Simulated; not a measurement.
# O_i (4-fold void) in SnO2 (P4_2/mnm): charge-transition levels and formation energies

Aim: at which Fermi levels does O_i (4-fold void) in SnO2 (P4_2/mnm) change its charge? The model is a cell of 36 host atoms with 1 O put in.

Program: an electronic-structure code. Level of theory: place-levels on PBEsol runs: charge-transition levels and formation energies with image-charge correction and potential alignment at the atomic sites. Results are calculated unless marked as measured.

Experimental background.

“Tunable Transparent Conductors Based on SnO2: Theoretical and Experimental Studies of Codoping” (2024, pmc:11656248) quotes from earlier work for SnO2, rutile (undoped SnO2, value from earlier experiment): band gap (band gap of undoped SnO2, quoted experimental value) about 3.6 eV [Literature value quoted in passing in the theory part as a benchmark; sample form …].

## 1. Starting point

The cell holds 37 atoms: 12 Sn and 25 O. Its edges and angles: a = 6.744 Å, b = 6.744 Å, c = 9.637 Å, α = 90.0°, β = 90.0°, γ = 90.0°. It derives from SnO2 (space group P4_2/mnm). Nearest the centre at fractional (0.250, 0.250, 0.750): O37 at 0.00 Å, O35 at 1.91 Å, O33 at 1.91 Å, O31 at 1.91 Å, O30 at 1.91 Å, Sn28 at 2.52 Å, Sn27 at 2.52 Å, Sn26 at 2.52 Å.

Known beforehand: the electronic dielectric constant, (4.59, 4.59, 4.90), and the static one, (13.49, 13.49, 10.42), computed on the host (DFPT, PBEsol).

The cell's shortest repeat is 6.7 Å.

## 2. Charge states

Levels follow from differences of total energies between charge states, each relaxed by itself.

The atoms start from small random displacements, which break the site symmetry. Forces are taken at one point at (¼, ¼, ¼). The cell holds 2 electrons more than the neutral one, with a uniform background that keeps it neutral on the whole.

One state's input; the others differ in charge, spin, start and seed, and in occupations where the table says so.

File qm2.relax/input.yaml:

```yaml
crystal:
  lattice:
    - [4.76840094, 4.76840094, 0.0]
    - [-4.76840094, 4.76840094, 0.0]
    - [0.0, 0.0, 9.63728466]
  atoms:
    - { symbol: Sn, position: [0.0, 0.5, 0.16666667] }
    - { symbol: Sn, position: [0.5, 0.0, 0.16666667] }
    - { symbol: Sn, position: [0.0, 0.0, 0.0] }
    - { symbol: Sn, position: [0.5, 0.5, 0.0] }
    - { symbol: O, position: [0.0, 0.80625417, 0.16666667] }
    - { symbol: O, position: [0.5, 0.30625417, 0.16666667] }
    - { symbol: O, position: [0.0, 0.19374583, 0.16666667] }
    - { symbol: O, position: [0.5, 0.69374583, 0.16666667] }
    - { symbol: O, position: [0.30625417, 0.0, 0.0] }
    - { symbol: O, position: [0.80625417, 0.5, 0.0] }
    - { symbol: O, position: [0.19374583, 0.5, 0.0] }
    - { symbol: O, position: [0.69374583, 0.0, 0.0] }
    - { symbol: Sn, position: [0.0, 0.5, 0.5] }
    - { symbol: Sn, position: [0.5, 0.0, 0.5] }
    - { symbol: Sn, position: [0.0, 0.0, 0.33333333] }
    - { symbol: Sn, position: [0.5, 0.5, 0.33333333] }
    - { symbol: O, position: [0.0, 0.80625417, 0.5] }
    - { symbol: O, position: [0.5, 0.30625417, 0.5] }
    - { symbol: O, position: [0.0, 0.19374583, 0.5] }
    - { symbol: O, position: [0.5, 0.69374583, 0.5] }
    - { symbol: O, position: [0.30625417, 0.0, 0.33333333] }
    - { symbol: O, position: [0.80625417, 0.5, 0.33333333] }
    - { symbol: O, position: [0.19374583, 0.5, 0.33333333] }
    - { symbol: O, position: [0.69374583, 0.0, 0.33333333] }
    - { symbol: Sn, position: [0.0, 0.5, 0.83333333] }
    - { symbol: Sn, position: [0.5, 0.0, 0.83333333] }
    - { symbol: Sn, position: [0.0, 0.0, 0.66666667] }
    - { symbol: Sn, position: [0.5, 0.5, 0.66666667] }
    - { symbol: O, position: [0.0, 0.80625417, 0.83333333] }
    - { symbol: O, position: [0.5, 0.30625417, 0.83333333] }
    - { symbol: O, position: [0.0, 0.19374583, 0.83333333] }
    - { symbol: O, position: [0.5, 0.69374583, 0.83333333] }
    - { symbol: O, position: [0.30625417, 0.0, 0.66666667] }
    - { symbol: O, position: [0.80625417, 0.5, 0.66666667] }
    - { symbol: O, position: [0.19374583, 0.5, 0.66666667] }
    - { symbol: O, position: [0.69374583, 0.0, 0.66666667] }
    - { symbol: O, position: [0.25, 0.25, 0.75] }
  host:
    repeats: [1, 1, 3]
    atoms:
      - { symbol: Sn, position: [0.0, 0.5, 0.5] }
      - { symbol: Sn, position: [0.5, 0.0, 0.5] }
      # ... 10 more atoms of the perfect host
total_charge: -2
basis:
  ecutwfc: 420
  xc_grid: 2
hamiltonian:
  xc: pbesol
kpoints:
  mp_grid: { grid: [1, 1, 1], shift: [0.25, 0.25, 0.25] }
scf:
  occupations: { method: fixed }
  max_iter: 60
output:
  forces: true
  charged_corrections:
    epsilon: [4.59, 4.59, 4.9]
    static_epsilon: [13.49, 13.49, 10.42]
    defect_position: [0.25, 0.25, 0.75]
relax:
  f_tol: 0.02
  max_steps: 80
  random_displacement: { seed: 170 }
checkpoint:
  write: "../qm2.relax.run"
  compress: false
  write_wavefunctions: true
  write_every: 100000
```

Run with:

```console
dft run input.yaml --threads 2 --pin off --max-ram 3768MiB --backend cpu --events-out ev --progress --plain --runs-dir out
```

The run of this state that the levels use, under PBEsol:

File qm2.point/input.yaml:

```yaml
crystal:
  checkpoint: "../qm2.relax.run"
  host: checkpoint
total_charge: -2
basis:
  ecutwfc: 420
  xc_grid: 2
hamiltonian:
  xc: pbesol
kpoints:
  mp_grid: { grid: [1, 1, 1], shift: [0.25, 0.25, 0.25] }
scf:
  occupations: { method: fixed }
  max_iter: 60
output:
  forces: true
  eigenvalues: true
  charged_corrections:
    epsilon: [4.59, 4.59, 4.9]
    static_epsilon: [13.49, 13.49, 10.42]
    defect_position: [0.25, 0.25, 0.75]
  eigenstates: { localisation: true }
  populations: true
checkpoint:
  read: "../qm2.relax.run"
  write: "../qm2.point.run"
  compress: false
  write_wavefunctions: false
  write_every: 100000
```

Relaxations under PBEsol at one point at (¼, ¼, ¼); times on 2 threads of Arm Neoverse V2, shared host:

```csv
charge,moment (μB),occupations,outcome,steps,largest displacement against the far atoms (Å),time
−2,0,fixed,converged,9,0.74,60 s
−2,2,fixed,converged,11,1.03,2.5 min
−1,1,fixed,converged,11,1.01,2.5 min
0,0,fixed,converged,16,1.16,99 s
0,2,fixed,converged,8,0.47,1.8 min
+1,1,fixed,converged,17,1.05,4.1 min
```

Single points under PBEsol at one point at (¼, ¼, ¼); times on 2 threads of Arm Neoverse V2, shared host:

```
charge  moment (μB)  occupations    outcome   time
    −2            0        fixed  converged  5.3 s
    −2            2        fixed  converged   18 s
    −1            1        fixed  converged   18 s
     0            0        fixed  converged    6 s
     0            2        fixed  converged   19 s
    +1            1        fixed  converged   20 s
```

Distances (Å) from O37 to the nearest atoms after relaxation with PBEsol:

```
charge  moment (μB)       1.       2.       3.      4.       5.       6.
    −2            0  Sn 2.09  Sn 2.18  Sn 2.25  O 2.36   O 2.37   O 2.43
    −2            2  Sn 2.02   O 2.05  Sn 2.12  O 2.42   O 2.55   O 2.61
    −1            1  Sn 2.02   O 2.05  Sn 2.12  O 2.42   O 2.55   O 2.60
     0            0   O 1.49  Sn 2.05  Sn 2.18  O 2.50   O 2.59  Sn 2.71
     0            2   O 2.10  Sn 2.11   O 2.15  O 2.19  Sn 2.48   O 2.53
    +1            1   O 1.43  Sn 2.12   O 2.40  O 2.46   O 2.53   O 2.57
```

## 3. place-levels, PBEsol

A charged cell interacts with its images and the background, and its potential has another zero than the host's. place-levels removes the first by a point-charge model, screened by the static dielectric constant since the ions have relaxed around the charge, and the second by comparing potentials at atoms far from the defect.

The host is a run of the defect-free crystal in the same cutoffs, grids and k-points, so that basis and sampling errors cancel in part in the differences. The host is run in a cell of 12 atoms on a matching mesh. Its band edges are searched through the zone by a band path, so the gap is smaller than, or equal to, that on the mesh. Chemical potentials are energies per atom of O (O2 molecule), run with the same functional and cutoff.

File levels.point.yaml:

```yaml
host:
  run: host.point.run
states: [qm2.point.run, qm2_M2.point.run, qm1_M1.point.run, q0.point.run, q0_M2.point.run, qp1_M1.point.run]
geometry_from:
  qm2.point.run: qm2.relax.run
  qm2_M2.point.run: qm2_M2.relax.run
  qm1_M1.point.run: qm1_M1.relax.run
  q0.point.run: q0.relax.run
  q0_M2.point.run: q0_M2.relax.run
  qp1_M1.point.run: qp1_M1.relax.run
  host.point.run: host.relax.run
chemical_potentials:
  O:
    energy: -558.282649
    dataset: "<sha256 of the dataset>"
```

Run with:

```console
dft place-levels levels.point.yaml -- --threads 2 --pin off --max-ram 3768MiB
```

Numbers of over 12 decimals in the logs are rounded to 6 here.

What it wrote:

```text
[... repeated set-up lines and file paths are left out, and long positions are rounded to six places ...]
(+1/0) 0.439 eV beneath the valence edge (-0.916 eV without the band-filling correction), in the valence band
(0/-1) 2.045 eV above the valence edge (+2.164 eV without the band-filling correction), in the conduction band; not on the lower envelope
(-1/-2) 1.159 eV above the valence edge (+1.967 eV without the band-filling correction), in the conduction band; not on the lower envelope
(0/-2) 1.602 eV above the valence edge (+2.066 eV without the band-filling correction), in the conduction band: charges between them are lowest nowhere
formation energy of charge +1: +2.729 eV with the Fermi level at the valence edge
formation energy of charge 0: +2.290 eV with the Fermi level at the valence edge
formation energy of charge -1: +4.335 eV with the Fermi level at the valence edge
formation energy of charge -2: +5.494 eV with the Fermi level at the valence edge
  edges by pbesol, gap 0.921 eV; the host is sampled to repeats of 9.54 Å
  the defect's cells are sampled to repeats of 9.54 Å, like sampling
  charge +1: -85422.5815 eV with its correction of +0.956 eV, at epsilon [13.49, 13.49, 10.42], aligned at sites: +0.1484 eV, mean over 24 atomic sites at or beyond 3.37 Å from the defect at [0.2500, 0.2500, 0.7500], with -0.000000 for the charge's moments [...]
  charge 0: +0.000 eV for its dipole among its images, +0.231 omitted
  charge -1: -85403.1562 eV with its correction of -0.084 eV, at epsilon [13.49, 13.49, 10.42], aligned at sites: +0.2815 eV, mean over 24 atomic sites at or beyond 3.37 Å from the defect at [0.2500, 0.2500, 0.7500], with -0.000000 for the charge's moments [...]
  charge -2: -85392.1012 eV with its correction of +0.066 eV, at epsilon [13.49, 13.49, 10.42], aligned at sites: +0.3625 eV, mean over 24 atomic sites at or beyond 3.37 Å from the defect at [0.2500, 0.2500, 0.7500], with -0.000000 for the charge's moments [...]
  charge 0: states[4] (q0_M2.point.run) stands 1.550 eV higher, with a moment of 2.00 μB against 0.00
  charge -2: states[1] (qm2_M2.point.run) stands 0.883 eV higher, with a moment of 2.00 μB against 0.00
  of states[5] (qp1_M1.point.run): how wide its charge is, is not read beside other atoms or cores, and a band state would take no correction. [...]
  of states[3] (q0.point.run): its alignment with the host at atomic sites is doubtful: a part of the defect, O at [0.2894, 0.9186, 0.6220], stands 2.57 Å off the defect's place or the host's site by it, at or past 2.00 Å (0.6 of the 3.37 Å from which on the [...]
  of states[2] (qm1_M1.point.run): how wide its charge is, is not read beside other atoms or cores, and a band state would take no correction. [...]
  of states[0] (qm2.point.run): how wide its charge is, is not read beside other atoms or cores, and a band state would take no correction. [...]
  of states[4] (q0_M2.point.run): its displacements don't fall off away from the defect: farther atoms stand 0.036 Å off the host's places. [...]
  of states[1] (qm2_M2.point.run): how wide its charge is, is not read beside other atoms or cores, and a band state would take no correction. [...]
```

It took 0.23 s on 2 threads of Arm Neoverse V2, shared host.

Levels between the charges placed, in eV above the valence top:

```csv
,gap (eV),(+1/0),(0/−1),(−1/−2)
PBEsol,0.92,-0.44,2.04,1.16
```

Corrections by state:

| charge | moment (μB) | image terms and alignment (eV) | band filling (eV) | ε used | over the lowest of its charge, as the program ranks them, band filling apart (eV) |
| --- | --- | --- | --- | --- | --- |
| +1 | 1.0 | 0.956 | -0.477 | principal values (10.42, 13.49, 13.49) | 0.000 |
| 0 | 0.0 | 0.000 | - | - | 0.000 |
| −1 | 1.0 | -0.084 | -0.119 | principal values (10.42, 13.49, 13.49) | 0.000 |
| −2 | 0.0 | 0.066 | -0.927 | principal values (10.42, 13.49, 13.49) | 0.000 |
| 0 | 2.0 | 0.000 | - | - | 1.550 |
| −2 | 2.0 | -0.023 | - | principal values (10.42, 13.49, 13.49) | 0.883 |

From the program's caveats on the states, each cut to its opening words:

- charge +1 (1 μB), −1 (1 μB), −2, −2 (2 μB): how wide its charge is, is not read beside other atoms or cores, and a band state would take no correction
- charge +1 (1 μB): a band-filling correction moves a carrier to the host's band edge, which changes its energy by -0.477 eV
- charge +1 (1 μB): the far atoms show a dipole or second moment of the defect's charge, for which the correction takes or leaves out 0.61 eV: further moments aren't read, and the [...]
- charge +1 (1 μB): its displacements don't fall off away from the defect: farther atoms stand 0.064 Å off the host's places
- charge +1 (1 μB): flagged: stability check not made
- charge 0: its alignment with the host at atomic sites is doubtful: a part of the defect, O at [0.2894, 0.9186, 0.6220], stands 2.57 Å off the defect's place or the [...]
- charge 0: the far atoms show a dipole or second moment of the defect's charge, for which the correction takes or leaves out 0.231 eV: further moments aren't read, and [...]
- charge 0: its displacements don't fall off away from the defect: farther atoms stand 0.038 Å off the host's places
- charge −1 (1 μB): a band-filling correction moves a carrier to the host's band edge, which changes its energy by -0.119 eV
- charge −1 (1 μB): its displacements don't fall off away from the defect: farther atoms stand 0.054 Å off the host's places
- charge −2: a band-filling correction moves a carrier to the host's band edge, which changes its energy by -0.927 eV
- charge −2: its alignment with the host at atomic sites is doubtful: the mean over the far sites moves by +0.0807 eV from their farther parts to their nearer, more than [...]
- charge −2: the far atoms show a dipole or second moment of the defect's charge, for which the correction takes or leaves out 0.205 eV: further moments aren't read, and [...]
- charge 0 (2 μB): its displacements don't fall off away from the defect: farther atoms stand 0.036 Å off the host's places

Formation energies (eV), elemental references (Δμ(O) = 0.00 eV):

| charge | Fermi level at the valence top | at the conduction bottom |
| --- | --- | --- |
| +1 | 2.73 | 3.65 |
| 0 | 2.29 | 2.29 |
| −1 | 4.33 | 3.41 |
| −2 | 5.49 | 3.65 |

## 4. Results

| Quantity | Value |
| --- | --- |
| gap of the host | 0.92 eV (PBEsol) |
| level (plus 1/0) | 0.44 eV below the valence top (-0.92 eV above the valence top without the band-filling term) |
| level (0/minus 1) | 2.04 eV above the valence top, past the conduction bottom, not a change between lowest states (2.16 eV above the valence top without the band-filling term) |
| level (minus 1/minus 2) | 1.16 eV above the valence top, past the conduction bottom, not a change between lowest states (1.97 eV above the valence top without the band-filling term) |
| lowest of the charges placed, just above the valence top (0.02 eV) | 0 |
| lowest of the charges placed, just below the conduction bottom (0.02 eV) | 0 |
| lowest formation energy at mid-gap of the charges run, elemental references | 2.29 eV |

In words: Of the charges placed (−2, −1, 0 and +1), 0 is the lowest from 0.02 eV above the valence top to 0.02 eV below the conduction bottom, a gap of 0.92 eV. States placed: +1 at 1 μB; 0 at 0 μB and 2 μB; −1 at 1 μB; −2 at 0 μB and 2 μB. Other spin states or structures, where not listed, weren't placed. The program finds carriers beyond a band edge of the host and adds a band-filling term at charge −2 (-0.93 eV), −1 (-0.12 eV) and +1 (-0.48 eV); steps to such a charge show no bound level, and a defect level inside a band would be read the same way. At charge −2, −1, 0 and +1 the atom put in ends up to 1.1 Å from its starting place, so the name tells the start alone and the levels can join different sites. The program doubts the alignment of potentials for at least one state, a sign that the cell is small. What this leaves open: one k-point off the zone centre stands for the whole zone; the images are only 6.7 Å apart; PBEsol makes the gap too small and tends to spread out bound carriers; where a gas molecule sets a chemical potential or the host's formation energy, its binding is uncorrected; spin–orbit coupling, which can matter with heavy atoms, is left out.

Calculation against experiment:

| quantity | measured | PBEsol |
| --- | --- | --- |
| band gap (least gap of the host) (eV) | 3.6 | 0.92 (-2.68 eV) |

Measured values from pmc:11656248 (2024).

Verdict: The band gap is off by -2.68 eV. Local and semilocal functionals usually give gaps below the measured ones. Spin-orbit coupling, left out here, can change the gap with such heavy elements. Zero-point and thermal motion shift the measured gap.

[Logs are printed without paths, hosts, clocks, repeated set-up lines and the standing remarks that a program may print on its own settings, such as how far it seeks lower states.]

[Hosts, paths, dates, database ids (printed as entryN), source tags and the programs' standing remarks are cut or masked in the printed files.]

[Where a table of states has a column of steps, it counts the stored structures, which are thinned; the runs took as many ionic steps or more.]

[A defect's name tells the site on which it was built; relaxed atoms can leave that site.]

[For some hosts the program warned that the k-mesh of the response run may be too coarse for force constants and the static dielectric constant; such warnings are not shown here.]
